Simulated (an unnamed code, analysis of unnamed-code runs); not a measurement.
# SiC (F-43m): H_C, q = +1

One charge state (+1) of a hydrogen on a lattice site in SiC (F-43m), run in a cell of 54 host atoms with 1 C taken out and 1 H put in.

Program: the unnamed code. Level of theory: plane-wave PAW DFT, PBE; relaxation and single points of a defect supercell at fixed charge in a uniform background. Results are calculated unless marked as measured.

**1. The structure**

The cell holds 54 atoms: 27 Si, 26 C and 1 H. Cell: a = 9.290 Å, b = 9.290 Å, c = 9.290 Å, α = 60.0°, β = 60.0°, γ = 60.0°. It derives from SiC (space group F-43m). Nearest the centre at fractional (0.417, 0.417, 0.417): H28 at 0.00 Å, Si27 at 1.90 Å, Si29 at 1.90 Å, Si33 at 1.90 Å, Si45 at 1.90 Å, C16 at 3.10 Å, C24 at 3.10 Å, C12 at 3.10 Å. The cell carries charge +1.

Known beforehand: the electronic dielectric constant, 7.06, and the static one, 10.43, computed on the host (DFPT, PBEsol, on the r2SCAN cell), and a cell off the functional's own equilibrium shifts the ionic part.

The cell's shortest repeat is 9.3 Å.

**2. Relaxation, PBE**

Random displacements of about 0.05 Å break the site symmetry at the start, so that the relaxation can reach a distorted minimum if there is one. Forces are taken at the zone centre alone. The cell holds 1 electron fewer than the neutral one, with a uniform background that keeps it neutral on the whole.

File qp1.relax_smeared/input.yaml:

```yaml
crystal:
  lattice:
    - [0.0, 6.56908479, 6.56908479]
    - [6.56908479, 0.0, 6.56908479]
    - [6.56908479, 6.56908479, 0.0]
  atoms:
    - { symbol: Si, position: [0.0, 0.0, 0.0] }
    - { symbol: C, position: [0.08333333, 0.08333333, 0.08333333] }
    - { symbol: Si, position: [0.0, 0.0, 0.33333333] }
    - { symbol: C, position: [0.08333333, 0.08333333, 0.41666667] }
    - { symbol: Si, position: [0.0, 0.0, 0.66666667] }
    - { symbol: C, position: [0.08333333, 0.08333333, 0.75] }
    - { symbol: Si, position: [0.0, 0.33333333, 0.0] }
    - { symbol: C, position: [0.08333333, 0.41666667, 0.08333333] }
    - { symbol: Si, position: [0.0, 0.33333333, 0.33333333] }
    - { symbol: C, position: [0.08333333, 0.41666667, 0.41666667] }
    - { symbol: Si, position: [0.0, 0.33333333, 0.66666667] }
    - { symbol: C, position: [0.08333333, 0.41666667, 0.75] }
    - { symbol: Si, position: [0.0, 0.66666667, 0.0] }
    - { symbol: C, position: [0.08333333, 0.75, 0.08333333] }
    - { symbol: Si, position: [0.0, 0.66666667, 0.33333333] }
    - { symbol: C, position: [0.08333333, 0.75, 0.41666667] }
    - { symbol: Si, position: [0.0, 0.66666667, 0.66666667] }
    - { symbol: C, position: [0.08333333, 0.75, 0.75] }
    - { symbol: Si, position: [0.33333333, 0.0, 0.0] }
    - { symbol: C, position: [0.41666667, 0.08333333, 0.08333333] }
    - { symbol: Si, position: [0.33333333, 0.0, 0.33333333] }
    - { symbol: C, position: [0.41666667, 0.08333333, 0.41666667] }
    - { symbol: Si, position: [0.33333333, 0.0, 0.66666667] }
    - { symbol: C, position: [0.41666667, 0.08333333, 0.75] }
    - { symbol: Si, position: [0.33333333, 0.33333333, 0.0] }
    - { symbol: C, position: [0.41666667, 0.41666667, 0.08333333] }
    - { symbol: Si, position: [0.33333333, 0.33333333, 0.33333333] }
    - { symbol: H, position: [0.41666667, 0.41666667, 0.41666667] }
    - { symbol: Si, position: [0.33333333, 0.33333333, 0.66666667] }
    - { symbol: C, position: [0.41666667, 0.41666667, 0.75] }
    - { symbol: Si, position: [0.33333333, 0.66666667, 0.0] }
    - { symbol: C, position: [0.41666667, 0.75, 0.08333333] }
    - { symbol: Si, position: [0.33333333, 0.66666667, 0.33333333] }
    - { symbol: C, position: [0.41666667, 0.75, 0.41666667] }
    - { symbol: Si, position: [0.33333333, 0.66666667, 0.66666667] }
    - { symbol: C, position: [0.41666667, 0.75, 0.75] }
    - { symbol: Si, position: [0.66666667, 0.0, 0.0] }
    - { symbol: C, position: [0.75, 0.08333333, 0.08333333] }
    - { symbol: Si, position: [0.66666667, 0.0, 0.33333333] }
    - { symbol: C, position: [0.75, 0.08333333, 0.41666667] }
    - { symbol: Si, position: [0.66666667, 0.0, 0.66666667] }
    - { symbol: C, position: [0.75, 0.08333333, 0.75] }
    - { symbol: Si, position: [0.66666667, 0.33333333, 0.0] }
    - { symbol: C, position: [0.75, 0.41666667, 0.08333333] }
    - { symbol: Si, position: [0.66666667, 0.33333333, 0.33333333] }
    - { symbol: C, position: [0.75, 0.41666667, 0.41666667] }
    - { symbol: Si, position: [0.66666667, 0.33333333, 0.66666667] }
    - { symbol: C, position: [0.75, 0.41666667, 0.75] }
    - { symbol: Si, position: [0.66666667, 0.66666667, 0.0] }
    - { symbol: C, position: [0.75, 0.75, 0.08333333] }
    - { symbol: Si, position: [0.66666667, 0.66666667, 0.33333333] }
    - { symbol: C, position: [0.75, 0.75, 0.41666667] }
    - { symbol: Si, position: [0.66666667, 0.66666667, 0.66666667] }
    - { symbol: C, position: [0.75, 0.75, 0.75] }
  host:
    repeats: [3, 3, 3]
    atoms:
      - { symbol: Si, position: [0.0, 0.0, 0.0] }
      - { symbol: C, position: [0.25, 0.25, 0.25] }
total_charge: 1
basis:
  ecutwfc: 420
  xc_grid: 2
hamiltonian:
  xc: pbe
  pseudopotentials: { kind: paw, paw: { folder: soft_1 } }
kpoints:
  mp_grid: { grid: [1, 1, 1] }
scf:
  occupations: { method: fermi_dirac, width: 0.01 }
  max_iter: 60
output:
  forces: true
  charged_corrections:
    epsilon: 7.06
    static_epsilon: 10.43
    defect_position: [0.416667, 0.416667, 0.416667]
relax:
  f_tol: 0.01
  max_steps: 80
  random_displacement: { amplitude: 0.05, seed: 8310 }
checkpoint:
  write: "../qp1.relax_smeared.run"
  compress: false
  write_wavefunctions: true
  write_every: 100000
```

Run with:

```bash
$ dft run input.yaml --threads 4 --pin off --max-ram 7536MiB --backend cpu --events-out ev --progress --plain --runs-dir out
```

Numbers of over 12 decimals in the logs are rounded to 6 here.

Output:

```text
[... repeated set-up lines and file paths are left out, and long positions are rounded to six places ...]
Engine: dft, aarch64-unknown-linux-gnu
Pseudopotentials: kind: paw
Pseudopotential: Si, paw, valence charge 4, recommended cutoff 420 eV (normal), soft_1/Si.paw
Pseudopotential: C, paw, valence charge 4, recommended cutoff 420 eV (normal), soft_1/C.paw
Pseudopotential: H, paw, valence charge 1, recommended cutoff 420 eV (normal), soft_1/H.paw
Functional definition: PBE
  parameter kappa = 0.804
  parameter beta = 0.066725
  exchange = pbe_x(kappa = kappa, mu = beta*pi^2/3)
  correlation = pbe_c(beta = beta)
Crystal: 54 atoms, lattice volume = 566.950 Å³
Basis set: ecut = 420 eV, 11017 PW (Γ), exchange–correlation on 128×128×128 points (8 copies of the dense FFT grid, shifted against one another)
Bands: 160, of which v1, the nominal top of the filled ones, is band 106 counted from 1 (105 counted from 0)
Symmetry: 1 space group operations
k-points: 1
Non-local potential: Si, projectors of the file, l = 0: 2, l = 1: 2, l = 2: 1
Non-local potential: C, projectors of the file, l = 0: 2, l = 1: 2, l = 2: 1
Non-local potential: H, projectors of the file, l = 0: 2, l = 1: 1
PAW form: soft (Blöchl's): semilocal exchange-correlation on the pseudo side does not see the compensation charge
PAW one-centre angular grid: Si, 110 points (default); XC on 64 Gauss nodes
PAW one-centre angular grid: C, 110 points (default); XC on 64 Gauss nodes
PAW one-centre angular grid: H, 110 points (default); XC on 64 Gauss nodes
Initial density: superposition of atomic densities (chi_scale 0.1, normalization cell, long waves kept (reshape's long-wave potential 0.09 eV rms))
Initial wavefunctions: pseudopotential atomic-orbital guess
Functional: x = pbe(κ = 0.804, μ = 0.219515), c = pbe(β = 0.066725)
SCF iter   1: F=—  HF=-23754.294290 eV  |F-HF|=—  |Δ(HF+E_count)|=         —  Δρ=1.43e-1  dr2=1.48e2  ethr=3.10e-3  ⟨swp⟩=6.0  Hψ=732  notcnv=0  defer=18
preconditioner: auto → Resta (q_TF=auto, 2.316 Å⁻¹)  ε∞=4.4  [insulator: Δε(μ)=0.136 eV  Ē_g=12.266 eV  σ=0.010 eV  W_gap=1.00  n_scr=112 (ndim 8)  ℏωp=22.7 eV  f_vac=0.000  D(μ)=0.45/eV (n_scr^D=0)  ε∞_Penn≈4.4]
SCF iter   2: F=—  HF=-23713.492462 eV  |F-HF|=—  |Δ(HF+E_count)|=    4.08e1  Δρ=5.44e-2  dr2=1.91e1  ethr=3.10e-3  ⟨swp⟩=4.0  Hψ=411  notcnv=0  defer=46
SCF iter   3: F=—  HF=-23709.141412 eV  |F-HF|=—  |Δ(HF+E_count)|=    4.35e0  Δρ=2.13e-2  dr2=2.65e0  ethr=3.10e-3  ⟨swp⟩=3.0  Hψ=295  notcnv=0  defer=46
SCF iter   4: F=—  HF=-23708.877640 eV  |F-HF|=—  |Δ(HF+E_count)|=   2.64e-1  Δρ=1.28e-2  dr2=1.48e0  ethr=1.25e-3  ⟨swp⟩=2.0  Hψ=123  notcnv=0  defer=46
SCF iter   5: F=—  HF=-23708.924221 eV  |F-HF|=—  |Δ(HF+E_count)|=   4.66e-2  Δρ=8.54e-3  dr2=6.54e-1  ethr=6.97e-4  ⟨swp⟩=1.0  Hψ=184  notcnv=0  defer=46
SCF iter   6: F=—  HF=-23708.886250 eV  |F-HF|=—  |Δ(HF+E_count)|=   3.80e-2  Δρ=6.37e-3  dr2=4.29e-1  ethr=3.08e-4  ⟨swp⟩=1.0  Hψ=114  notcnv=0  defer=46
SCF iter   7: F=—  HF=-23708.872769 eV  |F-HF|=—  |Δ(HF+E_count)|=   1.35e-2  Δρ=3.70e-3  dr2=1.37e-1  ethr=2.03e-4  ⟨swp⟩=1.0  Hψ=114  notcnv=0  defer=46
SCF iter   8: F=—  HF=-23708.868501 eV  |F-HF|=—  |Δ(HF+E_count)|=   4.27e-3  Δρ=1.96e-3  dr2=5.12e-2  ethr=6.44e-5  ⟨swp⟩=2.0  Hψ=115  notcnv=0  defer=46
SCF iter   9: F=—  HF=-23708.871133 eV  |F-HF|=—  |Δ(HF+E_count)|=   2.63e-3  Δρ=2.83e-3  dr2=7.85e-2  ethr=2.41e-5  ⟨swp⟩=2.0  Hψ=116  notcnv=0  defer=46
SCF iter  10: F=—  HF=-23708.868609 eV  |F-HF|=—  |Δ(HF+E_count)|=   2.52e-3  Δρ=8.91e-4  dr2=8.44e-3  ethr=2.41e-5  ⟨swp⟩=1.0  Hψ=114  notcnv=0  defer=46
SCF iter  11: F=—  HF=-23708.870757 eV  |F-HF|=—  |Δ(HF+E_count)|=   2.15e-3  Δρ=2.46e-3  dr2=6.30e-2  ethr=3.98e-6  ⟨swp⟩=2.0  Hψ=202  notcnv=0  defer=46  recentre
SCF iter  12: F=—  HF=-23708.868468 eV  |F-HF|=—  |Δ(HF+E_count)|=   2.29e-3  Δρ=4.63e-4  dr2=3.03e-3  ethr=3.98e-6  ⟨swp⟩=2.0  Hψ=116  notcnv=0  defer=46
SCF iter  13: F=—  HF=-23708.868400 eV  |F-HF|=—  |Δ(HF+E_count)|=   6.78e-5  Δρ=2.25e-4  dr2=8.67e-4  ethr=1.43e-6  ⟨swp⟩=1.0  Hψ=114  notcnv=0  defer=46
SCF iter  14: F=—  HF=-23708.868826 eV  |F-HF|=—  |Δ(HF+E_count)|=   4.26e-4  Δρ=2.87e-4  dr2=9.74e-4  ethr=4.09e-7  ⟨swp⟩=1.0  Hψ=160  notcnv=0  defer=46
SCF iter  15: F=—  HF=-23708.868791 eV  |F-HF|=—  |Δ(HF+E_count)|=   3.53e-5  Δρ=1.06e-4  dr2=1.55e-4  ethr=4.09e-7  ⟨swp⟩=1.0  Hψ=114  notcnv=0  defer=46
SCF iter  16: F=—  HF=-23708.868786 eV  |F-HF|=—  |Δ(HF+E_count)|=   4.45e-6  Δρ=5.99e-5  dr2=4.95e-5  ethr=7.33e-8  ⟨swp⟩=1.0  Hψ=114  notcnv=0  defer=46
SCF iter  17: F=—  HF=-23708.868784 eV  |F-HF|=—  |Δ(HF+E_count)|=   2.08e-6  Δρ=8.35e-5  dr2=1.04e-4  ethr=2.34e-8  ⟨swp⟩=2.0  Hψ=157  notcnv=0  defer=46
SCF iter  18: F=—  HF=-23708.868782 eV  |F-HF|=—  |Δ(HF+E_count)|=   2.14e-6  Δρ=2.19e-5  dr2=6.99e-6  ethr=2.34e-8  ⟨swp⟩=1.0  Hψ=114  notcnv=0  defer=46
SCF iter  19: F=—  HF=-23708.868782 eV  |F-HF|=—  |Δ(HF+E_count)|=   1.51e-7  Δρ=2.74e-5  dr2=1.24e-5  ethr=3.30e-9  ⟨swp⟩=2.0  Hψ=117  notcnv=0  defer=46
SCF iter  20: F=—  HF=-23708.868782 eV  |F-HF|=—  |Δ(HF+E_count)|=   2.15e-7  Δρ=2.18e-5  dr2=4.31e-6  ethr=3.30e-9  ⟨swp⟩=1.0  Hψ=114  notcnv=0  defer=46
SCF iter  21: F=-23708.868781 eV  HF=-23708.868781 eV  |F-HF|=7.37e-7  |Δ(HF+E_count)|=   1.87e-7  Δρ=1.06e-5  dr2=1.15e-6  ethr=1.18e-9  ⟨swp⟩=4.0  Hψ=403  notcnv=0
SCF 1 converged in 21 iterations: F = -23708.868781 eV  dr2 = 1.15e-6
  greatest PAW one-centre occupation: 0.636 electrons in one spin orbital (limit 2), on the C atom at site 45 (counted from 0), in its partial waves of l = 0
relax step   1: F+E_penalty+E_count = -23708.86878065 eV  Δ(F+E_penalty+E_count) = +0.000e0 eV  max|allowed force component| = 2.110e0 eV/Å  Δτ_max = 0.0000 Å  (21 SCF iters, dr2 threshold 2.50e-6 eV, accepted)
[... the SCF cycles and remarks between the steps are left out from here to the last step ...]
relax step   2: F+E_penalty+E_count = -23710.50708145 eV  Δ(F+E_penalty+E_count) = -1.638e0 eV  max|allowed force component| = 1.437e0 eV/Å  Δτ_max = 0.1314 Å  (8 SCF iters, dr2 threshold 1.00e-4 eV, accepted)
relax step   3: F+E_penalty+E_count = -23711.17954784 eV  Δ(F+E_penalty+E_count) = -6.725e-1 eV  max|allowed force component| = 1.437e0 eV/Å  Δτ_max = 0.1777 Å  (6 SCF iters, dr2 threshold 1.00e-4 eV, accepted)
relax step   4: F+E_penalty+E_count = -23711.64777334 eV  Δ(F+E_penalty+E_count) = -4.682e-1 eV  max|allowed force component| = 1.724e0 eV/Å  Δτ_max = 0.1947 Å  (6 SCF iters, dr2 threshold 1.00e-4 eV, accepted)
relax step   5: F+E_penalty+E_count = -23712.08659819 eV  Δ(F+E_penalty+E_count) = -4.388e-1 eV  max|allowed force component| = 1.237e0 eV/Å  Δτ_max = 0.1954 Å  (5 SCF iters, dr2 threshold 1.00e-4 eV, accepted)
relax step   6: F+E_penalty+E_count = -23712.41123789 eV  Δ(F+E_penalty+E_count) = -3.246e-1 eV  max|allowed force component| = 6.908e-1 eV/Å  Δτ_max = 0.1951 Å  (5 SCF iters, dr2 threshold 1.00e-4 eV, accepted)
relax step   7: F+E_penalty+E_count = -23712.68332235 eV  Δ(F+E_penalty+E_count) = -2.721e-1 eV  max|allowed force component| = 4.519e-1 eV/Å  Δτ_max = 0.1955 Å  (5 SCF iters, dr2 threshold 1.00e-4 eV, accepted)
relax step   8: F+E_penalty+E_count = -23712.79711462 eV  Δ(F+E_penalty+E_count) = -1.138e-1 eV  max|allowed force component| = 2.635e-1 eV/Å  Δτ_max = 0.2000 Å  (5 SCF iters, dr2 threshold 6.37e-5 eV, accepted)
relax step   9: F+E_penalty+E_count = -23712.86046617 eV  Δ(F+E_penalty+E_count) = -6.335e-2 eV  max|allowed force component| = 2.617e-1 eV/Å  Δτ_max = 0.2000 Å  (5 SCF iters, dr2 threshold 2.36e-5 eV, accepted)
relax step  10: F+E_penalty+E_count = -23712.89064803 eV  Δ(F+E_penalty+E_count) = -3.018e-2 eV  max|allowed force component| = 2.224e-1 eV/Å  Δτ_max = 0.1856 Å  (5 SCF iters, dr2 threshold 2.33e-5 eV, accepted)
relax step  11: F+E_penalty+E_count = -23712.90469428 eV  Δ(F+E_penalty+E_count) = -1.405e-2 eV  max|allowed force component| = 1.712e-1 eV/Å  Δτ_max = 0.0469 Å  (4 SCF iters, dr2 threshold 3.57e-5 eV, accepted)
relax step  12: F+E_penalty+E_count = -23712.91044613 eV  Δ(F+E_penalty+E_count) = -5.752e-3 eV  max|allowed force component| = 1.591e-1 eV/Å  Δτ_max = 0.0930 Å  (4 SCF iters, dr2 threshold 1.74e-5 eV, accepted)
relax step  13: F+E_penalty+E_count = -23712.91343072 eV  Δ(F+E_penalty+E_count) = -2.985e-3 eV  max|allowed force component| = 2.207e-2 eV/Å  Δτ_max = 0.0274 Å  (4 SCF iters, dr2 threshold 1.50e-5 eV, accepted)
relax step  14: F+E_penalty+E_count = -23712.91343168 eV  Δ(F+E_penalty+E_count) = -9.574e-7 eV  max|allowed force component| = 2.237e-2 eV/Å  Δτ_max = 0.0000 Å  (4 SCF iters, accepted)
SCF iter   1: F=—  HF=-23712.913246 eV  |F-HF|=—  |Δ(HF+E_count)|=         —  Δρ=1.77e-4  dr2=2.16e-4  ethr=8.18e-7  ⟨swp⟩=5.0  Hψ=376  notcnv=0  defer=46
SCF iter   2: F=—  HF=-23712.913193 eV  |F-HF|=—  |Δ(HF+E_count)|=   5.35e-5  Δρ=8.60e-5  dr2=4.43e-5  ethr=1.02e-7  ⟨swp⟩=2.0  Hψ=227  notcnv=0  defer=46
SCF iter   3: F=—  HF=-23712.913642 eV  |F-HF|=—  |Δ(HF+E_count)|=   4.49e-4  Δρ=1.87e-5  dr2=1.87e-6  ethr=2.09e-8  ⟨swp⟩=2.0  Hψ=194  notcnv=0  defer=46
SCF iter   4: F=—  HF=-23712.913641 eV  |F-HF|=—  |Δ(HF+E_count)|=   2.56e-7  Δρ=5.30e-6  dr2=2.18e-7  ethr=8.81e-10  ⟨swp⟩=2.0  Hψ=216  notcnv=0  defer=46
SCF iter   5: F=-23712.913641 eV  HF=-23712.913641 eV  |F-HF|=1.32e-9  |Δ(HF+E_count)|=   1.37e-8  Δρ=1.32e-6  dr2=1.17e-8  ethr=4.72e-11  ⟨swp⟩=5.0  Hψ=465  notcnv=0
SCF 15 converged in 5 iterations: F = -23712.913641 eV  dr2 = 1.17e-8
relax step  15: F+E_penalty+E_count = -23712.91364130 eV  Δ(F+E_penalty+E_count) = -2.096e-4 eV  max|allowed force component| = 6.954e-3 eV/Å  Δτ_max = 0.0020 Å  (5 SCF iters, accepted)
NSCF: frozen V_eff on 1 k-points
the band table was solved once a step of the walk had ended and its energy, with any forces and stress, was formed, with the checks that follow a solve (809 applications of the Hamiltonian). They found nothing against the state; [...]
SCF converged after 5 iterations
Free energy (F): -23712.913641 eV
Harris-Foulkes:  -23712.913641 eV  (|F-HF|=1.32e-9)
Internal energy: -23712.913641 eV  (E = F + TS)
E sigma→0 (E₀):  -23712.913641 eV
Fermi energy:    10.575662 eV
--- Per-component energies (eV) ---
  E_band       = 736.281165
  E_kinetic    = 3528.644496
  E_local      = -2706.197533  (includes V_loc(G=0)·N_el)
  E_nonlocal   = 1177.296354
  E_hartree    = 924.579888
  E_xc         = -2795.481431
  E_vxc        = -2863.556390  (∫ρ·V_xc dr)
  E_paw        = -16416.722734  (= ΣΔE_a)
  E_vpaw       = -249.065930  (= ΣTr[D̂ρ^β])
  E_aug_tail   = 0.000228  (compensation charges beyond the density's cutoff)
  E_ewald      = -7425.032909
  E_smearing   = -0.000000  (= −TS)
  E_closure    = 0.000000  (closes the sum)
  E_deformation_potential = 17.636177  (in the stress; not in F)
  Σ components = -23712.913641   (vs F -23712.913641, Δ=0.00e0)
--- Forces (eV/Å), atoms counted from 1 ---
  atom   1  Si     0.00339640    -0.00097229    -0.00046393
  atom   2  C     -0.00046813     0.00091690     0.00078410
  [... 9 atoms left out ...]
  atom  12  C      0.00289173    -0.00164753    -0.00015932
  [... 3 atoms left out ...]
  atom  16  C      0.00329790     0.00047000    -0.00231471
  [... 7 atoms left out ...]
  atom  24  C      0.00043598    -0.00002084    -0.00037012
  [... 2 atoms left out ...]
  atom  27  Si     0.00052202     0.00023474    -0.00329888
  atom  28  H     -0.00052561     0.00071797    -0.00074020
  atom  29  Si    -0.00501028     0.00266067    -0.00057375
  atom  30  C      0.00274894    -0.00033378     0.00152484
  [... 1 atom left out ...]
  atom  32  C      0.00105464    -0.00179530     0.00193954
  atom  33  Si    -0.00695381    -0.00199580     0.00220320
  [... 11 atoms left out ...]
  atom  45  Si     0.00038394     0.00084974     0.00175083
  [... 9 atoms left out ...]
  max |Σ_I F_I| component: 2.69e-5 eV/Å
--- Charged-cell corrections in eV (Makov–Payne, q = +1.000 e, ε = 10.430) ---
  F (periodic)     = -23712.913641  (uncorrected; the corrections below are reported, never added to it)
  E_corr1          = +0.240896  (monopole, q²α_M/2εL)
  F Makov-Payne    = -23712.672746  (F + E_corr1; no measured alignment; for a localised charge, not one spread in a band: unchecked)
  no potential alignment in this run, which stands beside a crystal: run the host's input off dft write-host-input, and read the two finished runs by dft place-levels (neither reads a slab, a wire or a sheet, whose cell leaves a vacuum)
--- Band table (eV) ---
  k-point 0: bands = ["-6.0065", "-4.1033", "-4.0723", "-4.0632", [... 152 left out ...] "16.8584", "16.9140", "16.9816", "17.0380"]
--- Relaxed structure (15 steps of the walk, 15 accepted, 0 SCFs on fresh bases) ---
  F+E_penalty+E_count = -23712.91364130 eV   max|allowed force component| = 6.954e-3 eV/Å
  atoms:
    - { symbol: Si, position: [-0.004453, 0.003472, 0.003554] }
    - { symbol: C, position: [0.080205, 0.086417, 0.086497] }
    [... 9 atoms left out ...]
    - { symbol: C, position: [0.081526, 0.419584, 0.750330] }
    [... 3 atoms left out ...]
    - { symbol: C, position: [0.081522, 0.750265, 0.419659] }
    [... 7 atoms left out ...]
    - { symbol: C, position: [0.415411, 0.084949, 0.750378] }
    [... 2 atoms left out ...]
    - { symbol: Si, position: [0.336803, 0.325797, 0.325842] }
    - { symbol: H, position: [0.540609, 0.292453, 0.292457] }
    - { symbol: Si, position: [0.327528, 0.332512, 0.678581] }
    - { symbol: C, position: [0.414729, 0.419578, 0.750319] }
    [... 1 atom left out ...]
    - { symbol: C, position: [0.415417, 0.750251, 0.085061] }
    - { symbol: Si, position: [0.327522, 0.678512, 0.332614] }
    [... 11 atoms left out ...]
    - { symbol: Si, position: [0.677700, 0.325803, 0.325883] }
    [... 9 atoms left out ...]
```

Elapsed: 33 s, on 4 threads of Arm Neoverse V1, shared host; peak memory 0.65 GiB; 2 min of CPU time.

The steps of the relaxation:

| step | energy less that of the first step (eV) | largest force component (eV/Å) |
| --- | --- | --- |
| 1 | 0.0000 | 2.1101 |
| 2 | -1.6383 | 1.4371 |
| 3 | -2.3108 | 1.4365 |
| 4 | -2.7790 | 1.7236 |
| 5 | -3.2178 | 1.2367 |
| 6 | -3.5425 | 0.6908 |
| 7 | -3.8145 | 0.4518 |
| 8 | -3.9283 | 0.2635 |
| 9 | -3.9917 | 0.2617 |
| 10 | -4.0219 | 0.2224 |
| 11 | -4.0359 | 0.1712 |
| 12 | -4.0417 | 0.1591 |
| 13 | -4.0446 | 0.0221 |
| 14 | -4.0447 | 0.0224 |
| 15 | -4.0449 | 0.0070 |

The atoms that moved most (Å, from the sites as typed, ahead of the random displacement, the mean shift of all atoms taken out):

| atom | dx | dy | dz | length |
| --- | --- | --- | --- | --- |
| H28 | -1.630 | 0.000 | 0.000 | 1.630 |
| Si27 | -0.097 | -0.025 | -0.025 | 0.103 |
| Si45 | -0.097 | 0.025 | 0.025 | 0.103 |
| Si33 | 0.075 | -0.041 | 0.042 | 0.095 |
| Si29 | 0.074 | 0.042 | -0.042 | 0.095 |
| C26 | 0.030 | -0.055 | 0.013 | 0.064 |
| C22 | 0.030 | 0.013 | -0.055 | 0.064 |
| C40 | 0.030 | 0.055 | -0.013 | 0.064 |

The largest force component ends at 0.0070 eV/Å, within the tolerance of 0.01 eV/Å. The energy fell by 4.04 eV, counted from the randomly displaced start.

Neighbours of H28 at the end:

| atom | distance (Å) |
| --- | --- |
| Si27 | 1.643 |
| Si45 | 1.643 |
| Si43 | 2.237 |
| Si39 | 2.237 |
| C44 | 2.306 |
| C26 | 2.306 |
| C22 | 2.306 |
| C40 | 2.306 |

(Part 1 of 2 ends here.)

[Logs are printed without paths, hosts, clocks, repeated set-up lines and the standing remarks that a program may print on its own settings, such as how far it seeks lower states.]

[Hosts, paths, dates, database ids (printed as entryN), source tags and the programs' standing remarks are cut or masked in the printed files.]

[A defect's name tells the site on which it was built; relaxed atoms can leave that site.]

[For some hosts the program warned that the k-mesh of the response run may be too coarse for force constants and the static dielectric constant; such warnings are not shown here.]
